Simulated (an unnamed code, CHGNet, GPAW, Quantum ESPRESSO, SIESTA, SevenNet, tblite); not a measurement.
## GPAW on P3N5 (Imm2) (96 atoms): settings against a plane-wave reference

Aim: run P3N5 (Imm2) (96 atoms) in GPAW and see how near its forces come to a plane-wave reference.

Program: GPAW 26.7.0. Level of theory: the method is named at each step. Results are calculated unless marked as measured.

## 1. Set-up

The cell holds 96 atoms: 36 P and 60 N. Its edges and angles: a = 7.839 Å, b = 12.872 Å, c = 8.801 Å, α = 90.0°, β = 90.0°, γ = 90.0°. It derives from P3N5 (Imm2), repeated 3×1×2. P3N5, space group Imm2, structure from the Crystallography Open Database, 3 x 1 x 2 conventional cells; positions as listed. Then every atom was moved at random, 0.02 Å r.m.s. a Cartesian component.

The yardstick, on the same geometry:

```
method                                           : Kohn-Sham DFT, PBE, PAW, plane waves (unnamed code); cutoff 420 eV, Γ point, fermi-dirac smearing of 0.05 eV; PAW set soft_2
r.m.s. force component                           : 1.296 eV/Å
longest force                                    : 3.88 eV/Å
pressure                                         : 7.615 GPa
gap (highest filled to lowest empty level) : 2.546 eV
SCF cycles                                       : 7
time                                             : 11 s on 4 threads of Arm Neoverse V2, shared host
CPU time                                         : 42 s
```

## 2. PBE, LCAO dzp, h 0.18 Å

Method: Kohn-Sham DFT, PBE, PAW, atomic orbitals (dzp).

File run.py:

```python
import numpy as np
from ase.io import read
from gpaw import GPAW, FermiDirac
from ase.parallel import parprint as print

atoms = read("structure.xyz")
atoms.calc = GPAW(
    mode="lcao",
    basis="dzp",
    h=0.18,
    xc="PBE",
    kpts={"size": (1, 1, 1), "gamma": True},
    occupations=FermiDirac(0.05),
    maxiter=200,
    symmetry={"point_group": False},
    txt="gpaw.txt",
)
energy = atoms.get_potential_energy(force_consistent=True)
forces = atoms.get_forces()
print(f"energy {energy:.6f} eV")
print("forces (eV/A)")
for i, (a, f) in enumerate(zip(atoms, forces)):
    print(f"{i:4d} {a.symbol:2s} {f[0]:10.5f} {f[1]:10.5f} {f[2]:10.5f}")
print(f"Fermi level {atoms.calc.get_fermi_level():.4f} eV")
for k in range(len(atoms.calc.get_ibz_k_points())):
    for s in range(atoms.calc.get_number_of_spins()):
        e = atoms.calc.get_eigenvalues(kpt=k, spin=s)
        n = np.searchsorted(e, atoms.calc.get_fermi_level())
        print(f"k {k} spin {s} levels about the Fermi level:", np.round(e[max(n - 6, 0):n], 4).tolist(), "|", np.round(e[n:n + 6], 4).tolist())
```

File structure.xyz:

```xyz
96
Lattice="7.83930 0.00000 0.00000 0.00000 12.87210 0.00000 0.00000 0.00000 8.80060" Properties=species:S:1:pos:R:3 pbc="T T T"
P 7.82997 4.12178 2.36455
P 0.01709 8.75831 2.37247
P 1.31481 10.55203 0.18736
P 1.28698 2.34041 0.17267
P 0.02070 0.03463 3.01517
P 1.29090 6.42305 0.78158
N 1.29646 5.07933 1.83510
N 1.30469 7.80693 1.87286
N 0.00196 11.51628 4.02073
N 7.80888 1.34810 4.02557
N 1.32516 12.87133 2.10405
N 7.81116 6.48548 4.34908
N 0.00862 2.87318 1.25215
N 0.03214 9.93456 1.24713
N 1.32241 9.34424 3.44323
N 1.28674 3.52245 3.44315
P 7.83420 4.10028 6.76150
P 7.79564 8.78173 6.76449
P 1.31246 10.54997 4.59823
P 1.30611 2.30784 4.60447
P 7.83271 12.87030 7.42832
P 1.31355 6.44969 5.24190
N 1.29662 5.04908 6.26075
N 1.31183 7.80307 6.26286
N 0.02924 11.50689 8.43907
N 0.01811 1.33484 8.47269
N 1.30242 0.00270 6.53357
N 0.03528 6.41558 8.71145
N 7.83483 2.90189 5.66926
N 7.83640 9.95039 5.64523
N 1.29733 9.31296 7.82417
N 1.31034 3.52567 7.85374
P 2.66967 4.08599 2.38927
P 2.59402 8.76539 2.39658
P 3.90523 10.54740 0.20567
P 3.86964 2.32985 0.16193
P 2.61401 0.00541 3.06974
P 3.91918 6.43142 0.83535
N 3.89888 5.10495 1.82551
N 3.91855 7.82096 1.84857
N 2.58924 11.51538 4.09281
N 2.59747 1.32428 4.03798
N 3.90483 12.86489 2.13388
N 2.67281 6.43270 4.32726
N 2.60469 2.92029 1.22795
N 2.61174 9.92954 1.24264
N 3.92396 9.32931 3.47263
N 3.92200 3.52696 3.41419
P 2.63275 4.07621 6.78746
P 2.60618 8.76899 6.80682
P 3.91432 10.50350 4.59022
P 3.92921 2.30668 4.61873
P 2.57129 12.86206 7.44768
P 3.94184 6.41764 5.24797
N 3.90930 5.08422 6.26339
N 3.95375 7.75969 6.26735
[... 36 atom lines left out ...]
N 5.22913 2.87215 5.64418
N 5.24614 9.96468 5.61408
N 6.53351 9.38428 7.85392
N 6.51940 3.54086 7.84512
```

Launch:

```sh
OMP_NUM_THREADS=1 mpirun -np 2 gpaw python run.py > output.txt
```

The log of the run:

```text
energy -651.733307 eV
forces (eV/A)
   0 P     1.30662   -1.59552    2.59303
   1 P    -0.56969    0.93315    3.12577
   2 P    -0.81550   -2.50233    2.12350
   3 P     0.43452    0.28178    2.78180
   4 P    -1.23946   -1.59621   -0.85436
   5 P     1.96993    0.23401    3.41666
   6 N     0.55162    1.13492   -0.41841
   7 N    -0.02399   -3.17365   -1.57685
   8 N     0.16902    0.91381    0.02116
   9 N     1.24443   -0.76457    0.24468
  10 N     0.17812    0.16587    0.31958
  11 N     1.37740   -0.20849   -0.28697
  12 N    -0.48836   -1.09852   -1.22857
  13 N    -1.14170    2.87628   -2.52624
  14 N    -0.50027   -1.45320   -0.95518
  15 N     1.05878    1.52880   -1.27736
  16 P     0.14791   -0.50384    3.21183
  17 P     2.30258    0.10011    3.05799
  18 P    -0.49661   -1.33152    1.63731
  19 P    -0.49620    1.81386    1.41854
  20 P    -0.40033    0.08576    0.67083
  21 P     0.27647   -0.18420   -0.58658
  22 N     0.69405    2.26975   -1.15978
  23 N    -0.39752   -2.18180   -1.12324
[...]
88 N     0.03913    0.52810    0.06720
  89 N     0.03416   -1.59367   -0.92353
  90 N     1.05000   -0.16589   -0.93787
  91 N     0.14938    0.09028    0.38516
  92 N     0.08564   -1.55378   -1.72222
  93 N    -0.24768    0.62880    0.04373
  94 N    -0.08196   -2.98860   -2.58862
  95 N     0.70024    1.66493   -1.64489
Fermi level 10.3815 eV
k 0 spin 0 levels about the Fermi level: [8.3935, 8.4671, 8.5418, 8.6957, 8.8173, 9.2261] | [11.6776, 11.8528, 11.8926, 11.9181, 12.0796, 12.1621]
```

gpaw.txt:

```text
Input parameters:
  mode=LCAO(),
  basis={'default': 'dzp'},
  h=0.18,
  kpts=MonkhorstPack(size=(1, 1, 1), gamma=True),
  maxiter=200,
  occupations=Occupations(name='fermi-dirac', width=0.05, fixmagmom=False),
  symmetry=Symmetry(point_group=False),
  xc=XC(name='PBE')
Unit cell  # Å
| periodic |        x |         y |        z |   lengths |    angles |
|----------|----------|-----------|----------|-----------|-----------|
|      yes | 7.839300 |  0.000000 | 0.000000 |  7.839300 | 90.000000 |
|      yes | 0.000000 | 12.872100 | 0.000000 | 12.872100 | 90.000000 |
|      yes | 0.000000 |  0.000000 | 8.800600 |  8.800600 | 90.000000 |
Number of symmetries: 1
Symmetry operations  # r_c * U_cc + t_c -> r_c
|   | kind |            matrix            |
|---|------|------------------------------|
| 0 |  E   |  1, 0, 0,  0, 1, 0,  0, 0, 1 |
BZ-sampling:
  Number of BZ points: 1
  Number of IBZ points: 1
  Monkhorst-Pack size: [1, 1, 1]
  Monkhorst-Pack shift: [0, 0, 0]
[... lines left out ...]
        l=0, rc=2.6094 Bohr: 2s-dz split-valence wave
        l=1, rc=3.2656 Bohr: 2p-dz split-valence wave
        l=2, rc=6.0625 Bohr: d-type Gaussian polarization
      Number of RI-basis functions 0
Reference energy: -423808.181967  # eV
eigensolver:
density mixing:
  MSR1-Mixer
occupation numbers:
  Fermi-Dirac:
    width: 0.0500  # eV
FastPoissonSolver using
    Stencil: 6*3+1=19 point O(h^6) finite-difference Laplacian
xc functional:
  name: PBE with 2 nearest neighbor stencil
interpolation: tri-quintic # 5. degree polynomial
convergence criteria:
- Maximum [total energy] change in last 3 cyles: 0.0005 eV / valence electron
- Maximum integral of absolute [dens]ity change: 0.0001 electrons / valence electron
- Maximum integral of absolute [eigenst]ate change: 4e-08 eV^2 / valence electron
maximum number of iterations: 200
SCF iterations
|iter     |      energy | eigst |  dens |
|---------|-------------|-------|-------|
|iter:   1| -721.994394 |      c|       |
|iter:   2| -704.774472 |      c| -0.70 |
|iter:   3| -651.010573 |      c| -0.75 |
|iter:   4| -651.561768 |      c| -1.47 |
|iter:   5| -651.759932 |      c| -1.78 |
|iter:   6| -651.734024c|      c| -2.63 |
|iter:   7| -651.733941c|      c| -3.27 |
|iter:   8| -651.733343c|      c| -3.51 |
|iter:   9| -651.733317c|      c| -3.93 |
|iter:  10| -651.733307c|      c| -4.30c|
Converged in 10 steps
Energy contributions relative to reference atoms: (reference = -423808.181967)
Energy contributions:
  Kinetic:         623.329470
  Coulomb:        -395.128110
  Zero:              8.674696
  External:          0.000000
  Xc:             -888.609363
  Entropy:          -0.000000
  Spinorbit:         0.000000
  ----------------------------
  Free energy:    -651.733307
  Extrapolated:   -651.733307
dipole moment: (4.527199, 132.317071, -8.169216)  # |e|*Ang
Fermi level: 10.382
Eigenvalues  # (at kpt = [0.000, 0.000, 0.000])
| band index |      eig [eV] | occ [0-2] |
|------------|---------------|-----------|
|          0 |       -12.831 |     2.000 |
|        ... |               |           |
|        232 |         8.331 |     2.000 |
|        233 |         8.353 |     2.000 |
[...]
|        247 |        12.359 |     0.000 |
|        ... |               |           |
|        291 |        15.833 |     0.000 |
Gap: 2.452 eV
Transition (v -> c):
  (s=0, k=0, n=239, [0.00, 0.00, 0.00]) -> (s=0, k=0, n=240, [0.00, 0.00, 0.00])
No difference between direct/indirect transitions
```

Banners, paths, timers and routine set-up lines are dropped from the logs unmarked, and long logs keep their key lines alone; longer cuts are marked.

Against the reference:

```
r.m.s. force component                           : 1.422 eV/Å
r.m.s. difference of force components            : 299.9 meV/Å
longest difference of force vectors              : 1165 meV/Å
force difference over r.m.s. force               : 23.15 %
slope of forces against the reference's          : 1.075
correlation of force components                  : 0.9799
gap (highest filled to lowest empty level) : 2.451 eV
gap difference                                   : -0.0946 eV
```

Length of the force difference by element (eV/Å):

```csv
element,atoms,mean,most
N,60,0.46,1.2
P,36,0.39,0.65
```

Levels nearest the highest filled one (eV from it): -0.83, -0.76, -0.68, -0.53, -0.41, 0.00, 2.45, 2.63, 2.67, 2.69, 2.85, 2.94.

A closer look about N12, which has 2 bonded neighbours where the commonest count for N is 3: 9 atoms, nearest first, numbered in the order of the input, with positions taken from that point.

```csv
atom,x,y,z,distance (Å),bonds,Fx,Fy,Fz (eV/Å)
N12,0.00,0.00,0.00,0.00,2,1.38,-0.21,-0.29
P86,-1.32,-0.05,0.87,1.58,4,2.75,0.14,1.23
P22,1.34,-0.04,0.89,1.61,4,0.28,-0.18,-0.59
N76,-2.57,-0.03,-0.04,2.57,2,-1.75,-0.29,-0.90
N88,-1.27,1.31,1.91,2.64,3,-0.81,-1.72,-0.32
N87,-1.27,-1.40,1.90,2.68,3,-0.56,1.30,-0.68
N24,1.34,1.32,1.91,2.68,3,-0.40,-2.18,-1.12
N44,2.70,-0.05,-0.02,2.70,2,-2.56,-0.02,-0.07
N23,1.32,-1.44,1.91,2.73,3,0.69,2.27,-1.16
```

Atoms are counted from 1 here, from 0 in the log.

Forces lie 23 % from the reference's.

The forces add up to 0.71 eV/Å instead of zero, usually a sign of too coarse a grid.

## 3. PBE, LCAO sz(dzp), h 0.18 Å

Method: Kohn-Sham DFT, PBE, PAW, atomic orbitals (sz(dzp)).

run.py: that of step 2 with these lines changed.

```diff
@@ -3,3 +3,2 @@
 from gpaw import GPAW, FermiDirac
-from ase.parallel import parprint as print
 
@@ -8,3 +7,3 @@
     mode="lcao",
-    basis="dzp",
+    basis="sz(dzp)",
     h=0.18,
```

structure.xyz is that of step 2.

Launch:

```sh
OMP_NUM_THREADS=1 python run.py > output.txt
```

The log of the run:

```text
energy -393.326579 eV
forces (eV/A)
   0 P     1.68004   -0.83457    4.68460
   1 P    -1.35206   -0.15426    5.67553
   2 P    -1.14125   -1.81538    4.21042
   3 P     0.75247   -0.98573    5.00809
   4 P    -1.44146   -1.65404    0.68775
   5 P     2.73944    0.65677    4.81954
[...]
93 N    -0.25582    0.38546    0.81340
  94 N    -0.00127   -3.19787   -2.50941
  95 N     0.88587    1.69127   -1.19616
Fermi level 12.1311 eV
k 0 spin 0 levels about the Fermi level: [9.9205, 9.9583, 10.0269, 10.0884, 10.1842, 10.5562] | [13.3401, 13.5225, 13.7385, 13.7657, 13.7886, 13.9807]
```

gpaw.txt:

```text
Input parameters:
  mode=LCAO(),
  basis={'default': 'sz(dzp)'},
  h=0.18,
  kpts=MonkhorstPack(size=(1, 1, 1), gamma=True),
  maxiter=200,
  occupations=Occupations(name='fermi-dirac', width=0.05, fixmagmom=False),
[... lines left out ...]
  Fermi-Dirac:
[... lines left out ...]
convergence criteria:
- Maximum [total energy] change in last 3 cyles: 0.0005 eV / valence electron
[... lines left out ...]
Converged in 10 steps
[... lines left out ...]
  Free energy:    -393.326579
[... lines left out ...]
Fermi level: 12.131
[... lines left out ...]
|        ... |               |           |
|        291 |        17.823 |     0.000 |
Gap: 2.784 eV
Transition (v -> c):
  (s=0, k=0, n=239, [0.00, 0.00, 0.00]) -> (s=0, k=0, n=240, [0.00, 0.00, 0.00])
No difference between direct/indirect transitions
```

Compared with the plane-wave run:

```yaml
r_m_s_force_component: 2.228 eV/Å
r_m_s_difference_of_force_components: 1569 meV/Å
longest_difference_of_force_vectors: 6431 meV/Å
force_difference_over_r_m_s_force: 121.1 %
slope_of_forces_against_the_reference_s: 1.245
correlation_of_force_components: 0.7241
spacing_of_highest_filled_and_lowest_empty_level: 2.784 eV
gap_difference: 0.2378 eV
```

This is a coarse setting, run to see what it loses.

Against the first run (23 %), the force difference from the reference is 121 %, with 384 basis functions against 1248: the smaller basis costs accuracy.

The forces add up to 0.77 eV/Å instead of zero, usually a sign of too coarse a grid.

## 4. PBE, grid h 0.2 Å

Method: Kohn-Sham DFT, PBE, PAW, finite differences on a real-space grid.

run.py: that of step 3 with these lines changed.

```diff
@@ -3,2 +3,3 @@
 from gpaw import GPAW, FermiDirac
+from ase.parallel import parprint as print
 
@@ -6,5 +7,4 @@
 atoms.calc = GPAW(
-    mode="lcao",
-    basis="sz(dzp)",
-    h=0.18,
+    mode="fd",
+    h=0.2,
     xc="PBE",
@@ -14,2 +14,3 @@
     symmetry={"point_group": False},
+    nbands=286,
     txt="gpaw.txt",
```

structure.xyz is that of step 3.

Launch:

```sh
OMP_NUM_THREADS=1 mpirun -np 2 gpaw python run.py > output.txt
```

The log of the run:

```text
energy -703.364494 eV
forces (eV/A)
   0 P     1.27186   -1.76543    2.32639
   1 P    -0.46059    1.13069    2.69176
   2 P    -0.80466   -2.60305    1.82260
   3 P     0.37819    0.54063    2.48203
   4 P    -1.22064   -1.58920   -0.90923
   5 P     1.91569    0.16747    3.15903
[...]
93 N    -0.08505    0.45132   -0.06186
  94 N    -0.23869   -2.42254   -2.67280
  95 N     0.53387    1.50816   -1.83061
Fermi level 10.2408 eV
k 0 spin 0 levels about the Fermi level: [8.193, 8.2665, 8.3393, 8.4681, 8.5917, 8.9858] | [11.5301, 11.7156, 11.7498, 11.7797, 11.9324, 12.0216]
```

gpaw.txt:

```text
Input parameters:
  mode=FD(),
  h=0.2,
  kpts=MonkhorstPack(size=(1, 1, 1), gamma=True),
  maxiter=200,
  nbands=286,
  occupations=Occupations(name='fermi-dirac', width=0.05, fixmagmom=False),
[... lines left out ...]
  Converge bands: occupied
[... lines left out ...]
  Fermi-Dirac:
[... lines left out ...]
convergence criteria:
- Maximum [total energy] change in last 3 cyles: 0.0005 eV / valence electron
[... lines left out ...]
Converged in 20 steps
[... lines left out ...]
  Free energy:    -703.364494
[... lines left out ...]
Fermi level: 10.241
[... lines left out ...]
|        ... |               |           |
|        232 |         8.130 |     2.000 |
|        233 |         8.152 |     2.000 |
[...]
|        247 |        12.262 |     0.000 |
|        ... |               |           |
|        285 |        15.867 |     0.000 |
Gap: 2.544 eV
Transition (v -> c):
  (s=0, k=0, n=239, [0.00, 0.00, 0.00]) -> (s=0, k=0, n=240, [0.00, 0.00, 0.00])
No difference between direct/indirect transitions
```

Against the reference:

| Item | Value |
| --- | --- |
| r.m.s. force component | 1.336 eV/Å |
| r.m.s. difference of force components | 114 meV/Å |
| longest difference of force vectors | 374.7 meV/Å |
| force difference over r.m.s. force | 8.8 % |
| slope of forces against the reference's | 1.028 |
| correlation of force components | 0.9969 |
| gap (highest filled to lowest empty level) | 2.544 eV |
| gap difference | -0.0018 eV |

Against the first run (23 %), the force difference from the reference is 8.8 % (20 SCF steps against 10).

The difference per atom is largest on N (0.23 eV/Å on average, against 0.080 on P). The forces add up to 6.7 eV/Å instead of zero, usually a sign of too coarse a grid.

(Part 1 of 2 ends here.)

[Also dropped from logs without a mark: logging warnings of Python, and SIESTA's first energy breakdown and zero terms.]

[Logs are printed without paths, hosts, clocks, repeated set-up lines and the standing remarks that a program may print on its own settings, such as how far it seeks lower states.]

[Hosts, paths, dates, database ids (printed as entryN), source tags and the programs' standing remarks are cut or masked in the printed files.]

[This study's Quantum ESPRESSO runs used version 7.5.]
